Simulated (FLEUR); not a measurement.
**Magnetic state of FeClO from several starts**

A self-consistent run ends on one state, which hangs on the start. Several orders of FeClO are started in FLEUR and their energies compared.

Method: PBE with U = 4.5 eV on Fe d; all-electron FLAPW, Dirac cores, scalar-relativistic bands, in FLEUR MaX-R8.1.

This is a report of a sequence of runs, with most program output left out.

The database entry behind the starting cell differs from later determinations by our own check (an axis about 3.3 % short against later determinations), so it need not match the best structure at ambient conditions.

## Step 1: The structure

The structure is orthorhombic, space group Pmmn (No. 59). Conventional cell: a = 3.300 Å, b = 3.750 Å, c = 7.650 Å, α = 90.00°, β = 90.00°, γ = 90.00°. Nearest to Fe lie 4 O at 1.88 to 2.15 Å and 2 Cl at 2.29 Å. Nearest to Cl lie 2 Fe at 2.29 Å. Nearest to O lie 4 Fe at 1.88 to 2.15 Å. Farther neighbours and most contacts between anions are not listed.

Coordinates:

```xyz
6
Lattice="3.3000 0.0000 0.0000 0.0000 3.7500 0.0000 0.0000 0.0000 7.6500" Properties=species:S:1:pos:R:3 pbc="T T T"
Fe    0.0000    1.8750    0.7421
Fe    1.6500    0.0000    6.9080
Cl    1.6500    1.8750    2.3333
Cl    0.0000    0.0000    5.3167
O     1.6500    1.8750    7.0151
O     0.0000    0.0000    0.6350
```

## Step 2: Start 1: ferro ++

The parallel start comes first: it shows whether parallel moments hold. The U counters the self-interaction that shrinks the moments of a localised shell.

inpgen writes inp.xml from crystal.txt; cutoffs, mixing, functional, smearing and local orbitals are then set in the file. The k list default-1 (kpts.xml, not shown) is a Γ-centred 8×6×4 mesh; where the ranks do not divide the number of points, some are split in two of half the weight.

inp.xml

```
<?xml version="1.0" encoding="UTF-8" standalone="no"?>
<fleurInput fleurInputVersion="0.39">
   <comment>
      FeClO
   </comment>
   <calculationSetup>
      <cutoffs Kmax="4.4" Gmax="13.2" GmaxXC="13.2" numbands="0"/>
      <scfLoop itmax="120" minDistance="0.0001" maxIterBroyd="15" imix="Anderson" alpha="0.05" precondParam="0.0" spinf="2.0" sdNocoIR="T"/>
      <coreElectrons ctail="T" frcor="F" kcrel="0" coretail_lmax="0"/>
      <xcFunctional name="pbe" relativisticCorrections="F"/>
      <magnetism jspins="2"/>
      <soc l_soc="F" theta="0.0" phi="0.0" spav="F"/>
      <expertModes spex="0" secvar="F"/>
      <geometryOptimization l_f="F" forcealpha="1.0" forcemix="BFGS" epsdisp="0.00001" epsforce="0.00001"/>
      <ldaU l_linMix="F" mixParam="0.05" spinf="1.0"/>
   </calculationSetup>
   <cell>
      <bzIntegration valenceElectrons="58.0" mode="hist" fermiSmearingEnergy="0.00183747">
         <kPointListSelection listName="default-1"/>
         <xi:include xmlns:xi="http://www.w3.org/2001/XInclude" href="kpts.xml"> </xi:include>
      </bzIntegration>
      <xi:include xmlns:xi="http://www.w3.org/2001/XInclude" href="sym.xml"> </xi:include>
      <bulkLattice scale="1.0">
         <bravaisMatrix>
            <row-1>    6.2360962111799996     0.0000000000000000     0.0000000000000000</row-1>
            <row-2>    0.0000000000000000     7.0864729672499998     0.0000000000000000</row-2>
            <row-3>    0.0000000000000000     0.0000000000000000    14.4564048531899996</row-3>
         </bravaisMatrix>
      </bulkLattice>
   </cell>
   <atomSpecies>
      <species name="Iron (Fe) 4.001" element="Fe" atomicNumber="26">
         <mtSphere radius="2.21" gridPoints="731" logIncrement="0.017"/>
         <atomicCutoffs lmax="8" lnonsphr="6"/>
         <electronConfig flipSpins="F">
            <coreConfig>(1s1/2) (2s1/2) (2p1/2) (2p3/2)</coreConfig>
            <valenceConfig>(3s1/2) (3p1/2) (3p3/2) (4s1/2) (3d3/2) (3d5/2)</valenceConfig>
            <stateOccupation state="(3d3/2)" spinUp="2.0" spinDown="0.4"/>
            <stateOccupation state="(3d5/2)" spinUp="3.0" spinDown="0.6"/>
         </electronConfig>
         <energyParameters s="4" p="4" d="3" f="4"/>
         <ldaU l="2" U="4.5" J="0.0" l_amf="F"/>
         <lo type="SCLO" l="0" n="3" eDeriv="0"/>
         <lo type="SCLO" l="1" n="3" eDeriv="0"/>
      </species>
      <species name="Chlorine (Cl)" element="Cl" atomicNumber="17">
         <mtSphere radius="2.01" gridPoints="665" logIncrement="0.017"/>
         <atomicCutoffs lmax="8" lnonsphr="6"/>
         <electronConfig flipSpins="F">
            <coreConfig>(1s1/2) (2s1/2) (2p1/2) (2p3/2)</coreConfig>
            <valenceConfig>(3s1/2) (3p1/2) (3p3/2)</valenceConfig>
            <stateOccupation state="(3p1/2)" spinUp="0.833333" spinDown="0.833333"/>
            <stateOccupation state="(3p3/2)" spinUp="1.666667" spinDown="1.666667"/>
         </electronConfig>
         <energyParameters s="3" p="3" d="3" f="4"/>
      </species>
      <species name="Oxygen (O)" element="O" atomicNumber="8">
         <mtSphere radius="1.25" gridPoints="415" logIncrement="0.025"/>
         <atomicCutoffs lmax="6" lnonsphr="4"/>
         <electronConfig flipSpins="F">
            <coreConfig>(1s1/2)</coreConfig>
            <valenceConfig>(2s1/2) (2p1/2) (2p3/2)</valenceConfig>
            <stateOccupation state="(2p1/2)" spinUp="0.666667" spinDown="0.666667"/>
            <stateOccupation state="(2p3/2)" spinUp="1.333333" spinDown="1.333333"/>
         </electronConfig>
         <energyParameters s="2" p="2" d="3" f="4"/>
      </species>
   </atomSpecies>
   <atomGroups>
      <atomGroup species="Iron (Fe) 4.001">
         <relPos label="                   1">-1.000/4.000 1.000/4.000 .0970000000</relPos>
         <relPos label="                   2">1.000/4.000 -1.000/4.000 -.0970000000</relPos>
         <force calculate="T" relaxXYZ="TTT"/>
      </atomGroup>
      <atomGroup species="Chlorine (Cl)">
         <relPos label="                   3">1.000/4.000 1.000/4.000 .3050000000</relPos>
         <relPos label="                   4">-1.000/4.000 -1.000/4.000 -.3050000000</relPos>
         <force calculate="T" relaxXYZ="TTT"/>
      </atomGroup>
      <atomGroup species="Oxygen (O)">
         <relPos label="                   5">1.000/4.000 1.000/4.000 -.0830000000</relPos>
         <relPos label="                   6">-1.000/4.000 -1.000/4.000 .0830000000</relPos>
         <force calculate="T" relaxXYZ="TTT"/>
      </atomGroup>
   </atomGroups>
   <output dos="F" band="F" slice="F">
      <bandDOS minEnergy="-.5*Htr" maxEnergy="0.5*Htr" sigma="0.015" storeEVData="T"/>
      <plotting iplot="0" polar="F">
         <plot TwoD="T" vec1="  1.0  0.0  0.0" vec2="  0.0  1.0  0.0" vec3="  0.0  0.0  1.0" zero="  0.0  0.0  0.0" file="plot"/>
      </plotting>
      <moessbauerParams electricFieldGradient="F" isomerShift="F" coreHyperfine="F" valenceHyperfine="F"/>
   </output>
</fleurInput>
```

crystal.txt

```
FeClO
&input film=F cartesian=F /
3.30000000000  0.00000000000  0.00000000000
0.00000000000  3.75000000000  0.00000000000
0.00000000000  0.00000000000  7.65000000000
1.8897261246
1.0 1.0 1.0

6
26 0.00000000000  0.50000000000  0.09700000000 : 4.001
26 0.50000000000  0.00000000000  0.90300000000 : 4.001
17 0.50000000000  0.50000000000  0.30500000000
17 0.00000000000  0.00000000000  0.69500000000
8 0.50000000000  0.50000000000  0.91700000000
8 0.00000000000  0.00000000000  0.08300000000

&kpt div1=8 div2=6 div3=4 gamma=T /
```

On the command line:

```sh
$ OMP_NUM_THREADS=1 inpgen -f crystal.txt > inpgen.log  # inp.xml is then edited as shown
$ OMP_NUM_THREADS=1 mpirun -n 4 fleur_MPI > fleur.log
```

The job ended after 1.9 min (4 MPI ranks of AMD EPYC 9R45, shared host; peak memory 0.48 GiB).

Spin moment in the muffin-tin sphere by atom:

```
atom  spin moment in the muffin-tin sphere (μB)
 Fe1                                       4.19
 Fe2                                       4.19
 Cl3                                       0.23
 Cl4                                       0.23
  O5                                       0.32
  O6                                       0.32
```

Numbers from this step:

| Item | Value |
| --- | --- |
| free energy | -98476.6462 eV |
| program's band gap on this mesh (in a metal only a level spacing) | 0.8497 eV |
| magnetization | 10 μB |
| final state | ferromagnetic |

After 23 cycles the largest moment stands at 4.19 μB.

## Step 3: Order 2, typed as antiferro +-

An opposed order shows whether neighbours prefer unlike signs.

inp.xml, as its differences from that of step 2:

```diff
@@ -45,2 +45,16 @@
       </species>
+      <species name="Iron (Fe) -4.001" element="Fe" atomicNumber="26">
+         <mtSphere radius="2.21" gridPoints="731" logIncrement="0.017"/>
+         <atomicCutoffs lmax="8" lnonsphr="6"/>
+         <electronConfig flipSpins="F">
+            <coreConfig>(1s1/2) (2s1/2) (2p1/2) (2p3/2)</coreConfig>
+            <valenceConfig>(3s1/2) (3p1/2) (3p3/2) (4s1/2) (3d3/2) (3d5/2)</valenceConfig>
+            <stateOccupation state="(3d3/2)" spinUp="0.4" spinDown="2.0"/>
+            <stateOccupation state="(3d5/2)" spinUp="0.6" spinDown="3.0"/>
+         </electronConfig>
+         <energyParameters s="4" p="4" d="3" f="4"/>
+         <ldaU l="2" U="4.5" J="0.0" l_amf="F"/>
+         <lo type="SCLO" l="0" n="3" eDeriv="0"/>
+         <lo type="SCLO" l="1" n="3" eDeriv="0"/>
+      </species>
       <species name="Chlorine (Cl)" element="Cl" atomicNumber="17">
@@ -70,4 +84,7 @@
       <atomGroup species="Iron (Fe) 4.001">
-         <relPos label="                   1">-1.000/4.000 1.000/4.000 .0970000000</relPos>
-         <relPos label="                   2">1.000/4.000 -1.000/4.000 -.0970000000</relPos>
+         <relPos label="                   1">.0000000000 1.000/2.000 .0970000000</relPos>
+         <force calculate="T" relaxXYZ="TTT"/>
+      </atomGroup>
+      <atomGroup species="Iron (Fe) -4.001">
+         <relPos label="                   2">1.000/2.000 .0000000000 -.0970000000</relPos>
          <force calculate="T" relaxXYZ="TTT"/>
@@ -75,4 +92,7 @@
       <atomGroup species="Chlorine (Cl)">
-         <relPos label="                   3">1.000/4.000 1.000/4.000 .3050000000</relPos>
-         <relPos label="                   4">-1.000/4.000 -1.000/4.000 -.3050000000</relPos>
+         <relPos label="                   3">1.000/2.000 1.000/2.000 .3050000000</relPos>
+         <force calculate="T" relaxXYZ="TTT"/>
+      </atomGroup>
+      <atomGroup species="Chlorine (Cl)">
+         <relPos label="                   4">.0000000000 .0000000000 -.3050000000</relPos>
          <force calculate="T" relaxXYZ="TTT"/>
@@ -80,4 +100,7 @@
       <atomGroup species="Oxygen (O)">
-         <relPos label="                   5">1.000/4.000 1.000/4.000 -.0830000000</relPos>
-         <relPos label="                   6">-1.000/4.000 -1.000/4.000 .0830000000</relPos>
+         <relPos label="                   5">1.000/2.000 1.000/2.000 -.0830000000</relPos>
+         <force calculate="T" relaxXYZ="TTT"/>
+      </atomGroup>
+      <atomGroup species="Oxygen (O)">
+         <relPos label="                   6">.0000000000 .0000000000 .0830000000</relPos>
          <force calculate="T" relaxXYZ="TTT"/>
```

crystal.txt, as its differences from that of step 2:

```diff
@@ -10,3 +10,3 @@
 26 0.00000000000  0.50000000000  0.09700000000 : 4.001
-26 0.50000000000  0.00000000000  0.90300000000 : 4.001
+26 0.50000000000  0.00000000000  0.90300000000 : -4.001
 17 0.50000000000  0.50000000000  0.30500000000
```

Run time: 4.8 min. Hardware: 4 MPI ranks; peak memory 0.63 GiB.

Spin moment in the muffin-tin sphere by atom:

```
atom  spin moment in the muffin-tin sphere (μB)
 Fe1                                       4.17
 Fe2                                      -4.17
 Cl3                                       0.21
 Cl4                                      -0.21
  O5                                      -0.04
  O6                                       0.04
```

Read from the output:

```yaml
free_energy: -98476.6562 eV
program_s_band_gap_on_this_mesh_in_a_metal_only_a_level_spacing: 1.139 eV
magnetization: 0 μB
final_state: antiferromagnetic
```

It lies 4.99 meV a seeded atom under the first start, and its largest moment is 4.17 μB against 4.19 μB.

## Step 4: Start 3: antiferro q=(1/2,0,0) +-+-

Another pattern of signs weighs the neighbour shells otherwise.

The cell is doubled to 12 atoms to hold this order. The mesh is halved along the doubled vector, so that both cells sample the same points. The k list default-1 (kpts.xml, not shown) is a Γ-centred 4×6×4 mesh.

inp.xml, as its differences from that of step 3:

```diff
@@ -17,3 +17,3 @@
    <cell>
-      <bzIntegration valenceElectrons="58.0" mode="hist" fermiSmearingEnergy="0.00183747">
+      <bzIntegration valenceElectrons="116.0" mode="hist" fermiSmearingEnergy="0.00183747">
          <kPointListSelection listName="default-1"/>
@@ -24,3 +24,3 @@
          <bravaisMatrix>
-            <row-1>    6.2360962111799996     0.0000000000000000     0.0000000000000000</row-1>
+            <row-1>   12.4721924223599991     0.0000000000000000     0.0000000000000000</row-1>
             <row-2>    0.0000000000000000     7.0864729672499998     0.0000000000000000</row-2>
@@ -84,3 +84,4 @@
       <atomGroup species="Iron (Fe) 4.001">
-         <relPos label="                   1">.0000000000 1.000/2.000 .0970000000</relPos>
+         <relPos label="                   1">-1.000/8.000 1.000/4.000 .0970000000</relPos>
+         <relPos label="                   3">1.000/8.000 -1.000/4.000 -.0970000000</relPos>
          <force calculate="T" relaxXYZ="TTT"/>
@@ -88,3 +89,4 @@
       <atomGroup species="Iron (Fe) -4.001">
-         <relPos label="                   2">1.000/2.000 .0000000000 -.0970000000</relPos>
+         <relPos label="                   2">3.000/8.000 1.000/4.000 .0970000000</relPos>
+         <relPos label="                   4">-3.000/8.000 -1.000/4.000 -.0970000000</relPos>
          <force calculate="T" relaxXYZ="TTT"/>
@@ -92,3 +94,4 @@
       <atomGroup species="Chlorine (Cl)">
-         <relPos label="                   3">1.000/2.000 1.000/2.000 .3050000000</relPos>
+         <relPos label="                   5">1.000/8.000 1.000/4.000 .3050000000</relPos>
+         <relPos label="                   7">-1.000/8.000 -1.000/4.000 -.3050000000</relPos>
          <force calculate="T" relaxXYZ="TTT"/>
@@ -96,3 +99,4 @@
       <atomGroup species="Chlorine (Cl)">
-         <relPos label="                   4">.0000000000 .0000000000 -.3050000000</relPos>
+         <relPos label="                   6">-3.000/8.000 1.000/4.000 .3050000000</relPos>
+         <relPos label="                   8">3.000/8.000 -1.000/4.000 -.3050000000</relPos>
          <force calculate="T" relaxXYZ="TTT"/>
@@ -100,3 +104,4 @@
       <atomGroup species="Oxygen (O)">
-         <relPos label="                   5">1.000/2.000 1.000/2.000 -.0830000000</relPos>
+         <relPos label="                   9">1.000/8.000 1.000/4.000 -.0830000000</relPos>
+         <relPos label="                  11">-1.000/8.000 -1.000/4.000 .0830000000</relPos>
          <force calculate="T" relaxXYZ="TTT"/>
@@ -104,3 +109,4 @@
       <atomGroup species="Oxygen (O)">
-         <relPos label="                   6">.0000000000 .0000000000 .0830000000</relPos>
+         <relPos label="                  10">-3.000/8.000 1.000/4.000 -.0830000000</relPos>
+         <relPos label="                  12">3.000/8.000 -1.000/4.000 .0830000000</relPos>
          <force calculate="T" relaxXYZ="TTT"/>
```

crystal.txt

```
FeClO
&input film=F cartesian=F /
6.60000000000  0.00000000000  0.00000000000
0.00000000000  3.75000000000  0.00000000000
0.00000000000  0.00000000000  7.65000000000
1.8897261246
1.0 1.0 1.0

12
26 0.00000000000  0.50000000000  0.09700000000 : 4.001
26 0.50000000000  0.50000000000  0.09700000000 : -4.001
26 0.25000000000  0.00000000000  0.90300000000 : 4.001
26 0.75000000000  0.00000000000  0.90300000000 : -4.001
17 0.25000000000  0.50000000000  0.30500000000
17 0.75000000000  0.50000000000  0.30500000000
17 0.00000000000  0.00000000000  0.69500000000
17 0.50000000000  0.00000000000  0.69500000000
8 0.25000000000  0.50000000000  0.91700000000
8 0.75000000000  0.50000000000  0.91700000000
8 0.00000000000  0.00000000000  0.08300000000
8 0.50000000000  0.00000000000  0.08300000000

&kpt div1=4 div2=6 div3=4 gamma=T /
```

Elapsed: 6.9 min, on 4 MPI ranks; peak memory 1.1 GiB; 28 min of CPU time.

Spin moment in the muffin-tin sphere by atom:

```
atom  spin moment in the muffin-tin sphere (μB)
 Fe1                                       4.15
 Fe2                                      -4.15
 Fe3                                       4.15
 Fe4                                      -4.15
 Cl5                                      -0.01
 Cl6                                       0.01
 Cl7                                      -0.01
 Cl8                                       0.01
  O9                                       0.17
 O10                                      -0.17
 O11                                       0.17
 O12                                      -0.17
```

Read from the output:

```
free energy                                                       : -196953.4460 eV
program's band gap on this mesh (in a metal only a level spacing) : 1.099 eV
magnetization                                                     : 0 μB
final state                                                       : antiferromagnetic
```

It lies 38.4 meV a seeded atom under the first start, and its largest moment is 4.15 μB against 4.19 μB.

[end of part 1 of 2]

[Logs and program files are shortened in this print: banners, set-up blocks, solver, clock and traceback lines can be left out without a mark of their own.]

[Logs are printed without paths, hosts, clocks, repeated set-up lines and the standing remarks that a program may print on its own settings, such as how far it seeks lower states.]

[Hosts, paths, dates, database ids (printed as entryN), source tags and the programs' standing remarks are cut or masked in the printed files.]

[Where a cell is said to come from a database of computed structures, the database is the Materials Project.]
